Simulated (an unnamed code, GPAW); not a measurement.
# Polarisability and absorbance of two-dimensional ZnBr2 (model structure), part 2 of 2

A sheet has no bulk dielectric constant, so the results for ZnBr2 (model structure) are given per area. The cell was made here by substitution or stacking, whether or not such a phase is known. The cell is first relaxed with the unnamed code.

GPAW 26.7.0; DFT, LDA, plane-wave PAW (GPAW data sets), scalar-relativistic, RPA, optical limit.

So far: The structure; Relaxation.

## 3. Ground state

First the ground state: is it a metal or has it a gap?

This step: DFT, LDA, plane-wave PAW (GPAW data sets), scalar-relativistic, ground state (GPAW 26.7.0).

The cell differs from the one that the last finished run ended in (c 29.575 → 19.009 Å).

The input, gs.py:

```python
from ase import Atoms
from ase.dft.bandgap import bandgap
from gpaw import GPAW, PW, FermiDirac

atoms = Atoms(['Br', 'Br', 'Zn'],
              cell=[[3.656870041434, 0.000000005737, 0.000000000000],
                    [1.828435015749, 3.166942357089, 0.000000000000],
                    [0.000000000000, 0.000000000000, 19.008777510000]],
              scaled_positions=[[0.666666666667, 0.666666666667, 0.423209370700],
                                [0.333333333333, 0.333333333333, 0.576790629300],
                                [0.000000000000, 1.000000000000, 0.500000000000]],
              pbc=[True, True, False])
atoms.calc = GPAW(mode=PW(500), xc='LDA', kpts={'size': (7, 7, 1), 'gamma': True},
                  occupations=FermiDirac(0.05), maxiter=150, txt='gs.txt')
print('energy (eV)', atoms.get_potential_energy())
print('Fermi level (eV)', atoms.calc.get_fermi_level())
print('valence electrons', atoms.calc.get_number_of_electrons())
print('gap (eV)', bandgap(atoms.calc, output=None)[0])
print('direct gap (eV)', bandgap(atoms.calc, direct=True, output=None)[0])
atoms.calc.write('gs.gpw')
```

Run with:

```bash
OMP_NUM_THREADS=1 python gs.py
```

Numbers of over 12 decimals in the logs are rounded to 6 here.

Log:

```text
__  _  _
 | _ |_)|_||  |
 |__||  | ||/\| - 26.7.0

Versions:
  Python: 3.12.14
  ASE:    3.29.0
  Numpy:  2.5.5
  Scipy:  1.18.1
  Libxc:  7.0.0

Input parameters:
  mode=PW(ecut=500.0),
  kpts=MonkhorstPack(size=(7, 7, 1), gamma=True),
  maxiter=150,
  occupations=Occupations(name='fermi-dirac', width=0.05, fixmagmom=False),
  xc=XC(name='LDA')

Diagonalizing LCAO Hamiltonian
Converting LCAO to pw mode

       Brn

            Br

Atoms  # Å, Bohr magnetons
|   | symbol |        x |        y |         z |    initial magnetic moments |
| 0 |     Br | 3.656870 | 2.111295 |  8.044693 | ( 0.0000,  0.0000,  0.0000) |
| 1 |     Br | 1.828435 | 1.055647 | 10.964085 | ( 0.0000,  0.0000,  0.0000) |
| 2 |     Zn | 1.828435 | 3.166942 |  9.504389 | ( 0.0000,  0.0000,  0.0000) |

Unit cell  # Å
| periodic |        x |        y |         z |   lengths |    angles |
|      yes | 3.656870 | 0.000000 |  0.000000 |  3.656870 | 90.000000 |
|      yes | 1.828435 | 3.166942 |  0.000000 |  3.656870 | 90.000000 |
|       no | 0.000000 | 0.000000 | 19.008778 | 19.008778 | 60.000000 |

Number of symmetries: 12
Symmetry operations  # r_c * U_cc + t_c -> r_c
|    | kind |            matrix            |
|  0 |  C2  |  1, 0, 0,  1,-1, 0,  0, 0,-1 |
|  1 |  E   |  1, 0, 0,  0, 1, 0,  0, 0, 1 |
|  2 |  S6  |  1,-1, 0,  1, 0, 0,  0, 0,-1 |
|  3 |  σ   |  1,-1, 0,  0,-1, 0,  0, 0, 1 |
|  4 |  σ   |  0, 1, 0,  1, 0, 0,  0, 0, 1 |
|  5 |  S6  |  0, 1, 0, -1, 1, 0,  0, 0,-1 |
|  6 |  C3  |  0,-1, 0,  1,-1, 0,  0, 0, 1 |
|  7 |  C2  |  0,-1, 0, -1, 0, 0,  0, 0,-1 |
|  8 |  C2  | -1, 1, 0,  0, 1, 0,  0, 0,-1 |
|  9 |  C3  | -1, 1, 0, -1, 0, 0,  0, 0, 1 |
| 10 |  i   | -1, 0, 0,  0,-1, 0,  0, 0,-1 |
| 11 |  σ   | -1, 0, 0, -1, 1, 0,  0, 0, 1 |

BZ-sampling:
  Number of BZ points: 49
  Number of IBZ points: 8

  Monkhorst-Pack size: [7, 7, 1]
  Monkhorst-Pack shift: [0, 0, 0]

K-points  # in reciprocal-cell coordinates
|   |                                coordinates |     weight |
| 0 | (  0.00000000,   0.00000000,   0.00000000) | 0.02040816 |
| 1 | (  0.14285714,   0.14285714,   0.00000000) | 0.12244898 |
| 2 | (  0.28571429,   0.14285714,   0.00000000) | 0.12244898 |
| 3 | (  0.28571429,   0.28571429,   0.00000000) | 0.12244898 |
| 4 | (  0.42857143,  -0.28571429,   0.00000000) | 0.12244898 |
| 5 | (  0.42857143,  -0.14285714,   0.00000000) | 0.12244898 |
| 6 | (  0.42857143,   0.28571429,   0.00000000) | 0.24489796 |
| 7 | (  0.42857143,   0.42857143,   0.00000000) | 0.12244898 |

Plane wave coefficients: 5649
Cutoff: 500.0 eV

Spin-components: 1 (collinear spins)
Bands:           17
Projectors:      16
Spin-degeneracy: 2
Datatype:        complex128

Parallelization:
  kpt:    1
  domain: 1
  band:   1

Density:
  Valence electrons: 26.0
  Components: 1
  Grid points: [ 20  20 100]
  Charge: 0.0  # |e|

Potential:
  Grid points: [ 20  20 100]

species:
  Br:
    name:    Bromine
    id:
    Z:       35.0
    valence: 7
    core:    28
    charge:  0.0  # [|e|]
    compensation charges:
      type: gauss
      rc: 0.35  # [Å]
      lmax: 2
    cutoffs:
      filter: 1.98  # [Å]
      core: 2.38  # [Å]
    projectors
    | kind |    occ | energy [eV] | rcut [Å] |
    |   4s |  2.000 |     -20.306 |    1.111 |
    |   4p |  5.000 |      -8.003 |    1.111 |
    |    s |        |       6.906 |    1.111 |
    |    p |        |      19.208 |    1.111 |
    |    d |        |       0.000 |    1.111 |

    Using partial waves for Br as LCAO basis

  Zn:
    name:    Zinc
    id:
    Z:       30.0
    valence: 12
    core:    18
    charge:  0.0  # [|e|]
    compensation charges:
      type: gauss
      rc: 0.37  # [Å]
      lmax: 2
    cutoffs:
      filter: 2.14  # [Å]
      core: 2.28  # [Å]
    projectors
    | kind |    occ | energy [eV] | rcut [Å] |
    |   4s |  2.000 |      -6.218 |    1.286 |
    |   4p |  0.000 |      -1.230 |    1.270 |
    |   3d | 10.000 |     -10.426 |    1.180 |
    |    s |        |      20.994 |    1.286 |
    |    p |        |      25.981 |    1.270 |
    |    d |        |      16.786 |    1.180 |

    Using partial waves for Zn as LCAO basis

Reference energy: -190412.990480  # eV

eigensolver:
  PPCG
  Converge bands: occupied
  niter=2

density mixing:
  MSR1-Mixer
  Pratt-step length: 0.05
  Maximum mixing coefficient: 0.75
  Old densities: 10
  SVD Regularization: 0.005
  Good broyden scale: 1.0
  Trust region scale: 1.0
  Backstep threshold: 4.0
  History deletion threshold: 6.0
  Fourier metric: weight=20.0, sigma=0.015

occupation numbers:
  Fermi-Dirac:
    width: 0.0500  # eV

poisson solver:
  ecut: 4000.0  # eV

xc functional:
  name: None

convergence criteria:
- Maximum [total energy] change in last 3 cyles: 0.0005 eV / valence electron
- Maximum integral of absolute [dens]ity change: 0.0001 electrons / valence electron
- Maximum integral of absolute [eigenst]ate change: 4e-08 eV^2 / valence electron
maximum number of iterations: 150

SCF iterations
|iter     |      energy | eigst |  dens |
|iter:   1||   -8.810857 | +0.08 |       |
|iter:   2||   -8.750104 | -1.56 | -1.36 |
|iter:   3||   -8.537806 | -1.21 | -1.40 |
|iter:   4||   -8.529540 | -2.05 | -1.88 |
|iter:   5||   -8.529488c| -3.33 | -2.43 |
|iter:   6||   -8.529497c| -4.58 | -3.55 |
|iter:   7||   -8.529498c| -5.20 | -3.99 |
|iter:   8||   -8.529498c| -6.21 | -4.27c|
|iter:   9||   -8.529498c| -7.08 | -5.21c|
|iter:  10||   -8.529498c| -7.47c| -5.49c|

Converged in 10 steps
Energy contributions relative to reference atoms: (reference = -190412.990480)

Energy contributions:
  Kinetic:          19.724487
  Coulomb:         -16.556889
  Zero:             -0.077658
  External:          0.000000
  Xc:              -11.619438
  Entropy:          -0.000000
  Spinorbit:         0.000000
  ----------------------------
  Free energy:      -8.529498
  Extrapolated:     -8.529498

dipole moment: (-10.284651, -5.937846, -0.000029)  # |e|*Ang

Fermi level: -1.869
Eigenvalues  # (at kpt = [0.000, 0.000, 0.000])
| band index |      eig [eV] | occ [0-2] |
|          0 |       -18.708 |     2.000 |
|        ... |               |           |
|          5 |        -9.515 |     2.000 |
|          6 |        -9.515 |     2.000 |
|          7 |        -7.947 |     2.000 |
|          8 |        -5.168 |     2.000 |
|          9 |        -4.418 |     2.000 |
|         10 |        -4.418 |     2.000 |
|         11 |        -4.077 |     2.000 |
|         12 |        -4.077 |     2.000 |
|         13 |        -0.408 |     0.000 |
|         14 |         1.296 |     0.000 |
|         15 |         2.671 |     0.000 |
|         16 |         3.552 |     0.000 |

Gap: 3.504 eV
Transition (v -> c):
  (s=0, k=1, n=12, [0.14, 0.14, 0.00]) -> (s=0, k=7, n=13, [0.43, 0.43, 0.00])
Direct/indirect transitions are different
Direct gap: 3.669 eV
Transition at: (s=0, k=0, n=12, [0.00, 0.00, 0.00])
vacuum-level: 2.976  # V

--- standard output ---
energy (eV) -8.529498
Fermi level (eV) -1.869312
valence electrons 26.0
gap (eV) 3.504252
direct gap (eV) 3.668780
```

Numbers from this step:

| Item | Value |
| --- | --- |
| energy | -8.529 eV |
| Fermi energy | -1.869 eV |
| gap on the k-mesh | 3.504 eV |
| direct gap on the mesh | 3.669 eV |
| electrons | 26 |

There is a gap, 3.50 eV on this mesh (points off the mesh can give less), so no carriers' term is needed.

## 4. Bands for the response

The response needs many more empty bands than the density does.

This step: DFT, LDA, plane-wave PAW (GPAW data sets), scalar-relativistic, bands at fixed density (GPAW 26.7.0).

The input, nscf.py:

```python
from ase.dft.bandgap import bandgap
from gpaw import GPAW, FermiDirac

calc = GPAW('gs.gpw').fixed_density(kpts={'size': (24, 24, 1), 'gamma': True}, nbands=56, convergence={'bands': 50},
                                    occupations=FermiDirac(0.001), txt='nscf.txt')
print('gap (eV)', bandgap(calc, output=None)[0])
print('direct gap (eV)', bandgap(calc, direct=True, output=None)[0])
print('top band over the Fermi level (eV)', min(calc.get_eigenvalues(kpt=k)[49] for k in range(len(calc.get_ibz_k_points()))) - calc.get_fermi_level())
calc.write('full.gpw', mode='all')
```

Run with:

```bash
OMP_NUM_THREADS=1 python nscf.py
```

Log:

```text
Diagonalizing LCAO Hamiltonian
Converting LCAO to pw mode
convergence criteria:
- Maximum integral of absolute [eigenst]ate change: 4e-08 eV^2 / valence electron
maximum number of iterations: 150

SCF iterations
|iter     |      energy | eigst |  dens |
|iter:   1||             | +3.71 |       |
|iter:   2||             | +2.45 |       |
|iter:   3||             | +1.92 |       |
|iter:   4||             | +1.17 |       |
|iter:   5||             | +0.45 |       |
|iter:   6||             | -0.41 |       |
|iter:   7||             | -1.13 |       |
|iter:   8||             | -1.94 |       |
|iter:   9||             | -2.64 |       |
|iter:  10||             | -3.42 |       |
|iter:  11||             | -4.04 |       |
|iter:  12||             | -4.67 |       |
|iter:  13||             | -5.12 |       |
|iter:  14||             | -5.72 |       |
|iter:  15||             | -6.13 |       |
|iter:  16||             | -6.65 |       |
|iter:  17||             | -7.05 |       |
|iter:  18||             | -7.53c|       |
SCF steps: 18
  __  _  _
 | _ |_)|_||  |
 |__||  | ||/\| - 26.7.0

Versions:
  Python: 3.12.14
  ASE:    3.29.0
  Numpy:  2.5.5
  Scipy:  1.18.1
  Libxc:  7.0.0

Input parameters:
  mode=PW(ecut=500.0),
  convergence={'bands': 50},
  gpts=array([ 20,  20, 100]),
  kpts=MonkhorstPack(size=(24, 24, 1), gamma=True),
  maxiter=150,
  nbands=56,
  occupations=Occupations(name='fermi-dirac', width=0.001, fixmagmom=False),
  parallel={},
  xc=XC(name='LDA')

--- standard output ---
gap (eV) 3.388125
direct gap (eV) 3.640691
top band over the Fermi level (eV) 17.863542
```

Read-outs, printed or worked out from the files:

```
gap on the k-mesh      : 3.388 eV
direct gap on the mesh : 3.641 eV
```

## 5. Dielectric function, RPA

Transitions between filled and empty bands, summed over the zone, give the optical response, so mesh, band count and broadening shape it.

The induced potential is part of this response.

This step: DFT, LDA, plane-wave PAW (GPAW data sets), scalar-relativistic, RPA, optical limit (GPAW 26.7.0).

The input, df.py:

```python
from gpaw.response.df import DielectricFunction

df = DielectricFunction('full.gpw', frequencies={'type': 'nonlinear', 'domega0': 0.03, 'omega2': 8},
                        ecut=30,
                        eta=0.05,
                        nbands=50,
                        truncation='2D',
                        txt='df.txt')
for direction in ['x', 'z']:
    df.get_polarizability(xc='RPA', direction=direction, filename=f'df_{direction}.csv')
```

Run with:

```bash
OMP_NUM_THREADS=1 python df.py
```

Log:

```text
Using integrator: PointIntegrator
NonLinearFrequencyDescriptor(from 0.000 to 37.002 eV, 424 points)
Nonperiodic BCs:  [False False  True]
Using integrator: PointIntegrator
NonLinearFrequencyDescriptor(from 0.000 to 37.002 eV, 424 points)
Nonperiodic BCs:  [False False  True]

Calculating chi0 body with:
    Ground state adapter containing:
    Number of spins: 1
    Number of kpoints: 576
    Number of irreducible kpoints: 61
    Number of completely occupied states: 13
    Number of partially occupied states: 13

    Linear response parametrization:
    q_c: [0.0, 0.0, 0.0]
    Number of frequency points: 424
    Planewave cutoff: 30.0
    Number of bands: 50
    Number of planewaves: 95
    Broadening (eta): 0.05

Integrating chi0 body.

Symmetries of q_c:
    Direct symmetries (Uq -> q): 12
    Indirect symmetries (TUq -> q): 0
In total 12 allowed symmetries.

61 groups of equivalent kpoints. 89.409722% reduction.

Integral kind: spectral function

Calculating chi0 optical extensions with:
    Ground state adapter containing:
    Number of spins: 1
    Number of kpoints: 576
    Number of irreducible kpoints: 61
    Number of completely occupied states: 13
    Number of partially occupied states: 13

    Linear response parametrization:
    Number of frequency points: 424
    Planewave cutoff: 30.0
    Number of bands: 50
    Number of planewaves: 95
    Broadening (eta): 0.05
Integrating chi0 head and wings.

Symmetries of q_c:
    Direct symmetries (Uq -> q): 12
    Indirect symmetries (TUq -> q): 0
In total 12 allowed symmetries.

61 groups of equivalent kpoints. 89.409722% reduction.

Integral kind: spectral function wings
```

Numbers from this step:

- static polarisability along x: 1.766 Å

Some rows of df_x.csv (energy; Re and Im without local fields; Re and Im with them):

```text
0.000000, 2.058738, -0.000000, 1.766237, -0.000000
0.460735, 2.068608, 0.002157, 1.774612, 0.001830
0.943989, 2.101047, 0.004608, 1.802155, 0.003915
1.451455, 2.162746, 0.007668, 1.854629, 0.006529
1.984998, 2.266035, 0.011948, 1.942756, 0.010216
2.546682, 2.435965, 0.018947, 2.088632, 0.016335
3.138794, 2.736026, 0.034109, 2.349689, 0.029987
3.763875, 3.450235, 0.200240, 2.994602, 0.195276
4.424758, 3.989784, 1.482905, 3.385477, 1.430912
5.124608, 5.349404, 2.520575, 4.152975, 1.983037
5.866977, 1.461314, 2.436238, 1.149770, 2.224834
6.655862, -0.807140, 3.953476, -0.954058, 3.461948
7.495775, 0.027046, 3.273703, 0.168793, 2.445156
8.391833, -1.200280, 2.788481, -0.824645, 2.429331
9.349861, -0.667861, 3.043656, -0.083697, 2.158684
10.376517, -1.508080, 2.131157, -0.700470, 1.862899
11.479449, -1.355881, 1.146238, -0.952293, 1.237550
12.667487, -1.057616, 0.910369, -0.756444, 0.939591
13.950874, -0.877337, 0.762232, -0.564418, 0.740118
15.341572, -0.758457, 0.387238, -0.606986, 0.441741
16.853625, -0.626264, 0.299892, -0.518241, 0.325960
```

The absorbance of the free sheet, E ∥ x has structure finer than the step of the table below, so its rows give means over 0.5 eV, whole bins alone (the curve runs from 0 to 17.8 eV). Peaks (eV: height): 5.61: 14.3, 6.55: 18.1, 6.87: 12.6, 7.61: 11.2, 8.15: 12.6, 9.48: 11.9.

Sum at mesh points, not converged in k; values under the direct gap are tails of Lorentzian lines. The absorbance of the free sheet, E ∥ x by photon energy; means over each step:

```csv
photon energy (eV),"absorbance of the free sheet, E ∥ x (%)"
0.5,6.9e-4
1.0,0.00274
1.5,0.00663
2.0,0.0134
2.5,0.0254
3.0,0.0501
3.5,0.159
4.0,1.79
4.5,3.08
5.0,5.18
5.5,11.8
6.0,9.84
6.5,14.4
7.0,10.2
7.5,10.0
8.0,10.9
8.5,9.81
9.0,8.76
9.5,11.3
10.0,9.62
10.5,9.90
11.0,8.42
11.5,7.84
12.0,6.91
12.5,7.20
13.0,6.39
13.5,5.54
14.0,6.14
14.5,5.70
15.0,4.62
15.5,4.21
16.0,3.89
16.5,3.90
17.0,3.26
17.5,3.30
```

The Im polarisability per area has structure finer than the step of the table below, so its rows give means over 0.5 eV, whole bins alone (the curve runs from 0 to 17.8 eV). Peaks (eV: height): E ∥ x 4.47: 1.69, 5.56: 4.72, 6.55: 5.37, 6.87: 3.32, 8.15: 2.80, 9.48: 2.25; E ∥ z 10.95: 0.228.

Sum at mesh points, not converged in k; values under the direct gap are tails of Lorentzian lines. Table of Im polarisability per area by photon energy; means over each step:

```csv
photon energy (eV),E ∥ x (Å),E ∥ z (Å)
0.5,0.00200,7.0e-5
1.0,0.00420,1.4e-4
1.5,0.00685,2.2e-4
2.0,0.0104,3.0e-4
2.5,0.0159,3.9e-4
3.0,0.0261,5.1e-4
3.5,0.0700,6.7e-4
4.0,0.708,9.7e-4
4.5,1.11,0.00228
5.0,1.72,0.0135
5.5,3.85,0.0237
6.0,2.87,0.0218
6.5,4.13,0.0136
7.0,2.57,0.0498
7.5,2.34,0.0659
8.0,2.42,0.0800
8.5,2.03,0.105
9.0,1.68,0.0957
9.5,2.11,0.116
10.0,1.68,0.153
10.5,1.65,0.176
11.0,1.32,0.204
11.5,1.17,0.145
12.0,0.975,0.120
12.5,0.978,0.135
13.0,0.826,0.193
13.5,0.684,0.205
14.0,0.735,0.269
14.5,0.656,0.303
15.0,0.509,0.315
15.5,0.446,0.402
16.0,0.398,0.416
16.5,0.387,0.425
17.0,0.312,0.424
17.5,0.307,0.553
```

## 6. Results

```
static polarisability along x : 1.77 Å
```

At this level (LDA, RPA) the ZnBr2 sheet has a static in-plane polarisability of 1.77 Å and absorbs 0.0 % of green light at normal incidence. On the mesh the gap is 3.39 eV and the least direct gap 3.64 eV, so on this mesh the band edges lie at different points. Excitons and phonon-assisted transitions are missing; LDA gaps are as a rule too small, which pulls the onset down and the polarisability up. The curves end at 18 eV, about where the summed bands run out. GPAW gives the polarisability directly, with the Coulomb interaction cut off across the sheet. In this version of GPAW the matrix elements of the optical limit are incomplete, which can lower ε − 1 by up to a tenth where first-row anions or d states rule, and shift it by more in d metals. The sum runs over mesh points 0.08 Å⁻¹ apart with no interpolation, so peaks are partly noise of the mesh and static values carry its error.

[Machine, clock and banner lines and Python warnings are left out of the logs.]

[Logs are printed without paths, hosts, clocks, repeated set-up lines and the standing remarks that a program may print on its own settings, such as how far it seeks lower states.]

[Hosts, paths, dates, database ids (printed as entryN), source tags and the programs' standing remarks are cut or masked in the printed files.]
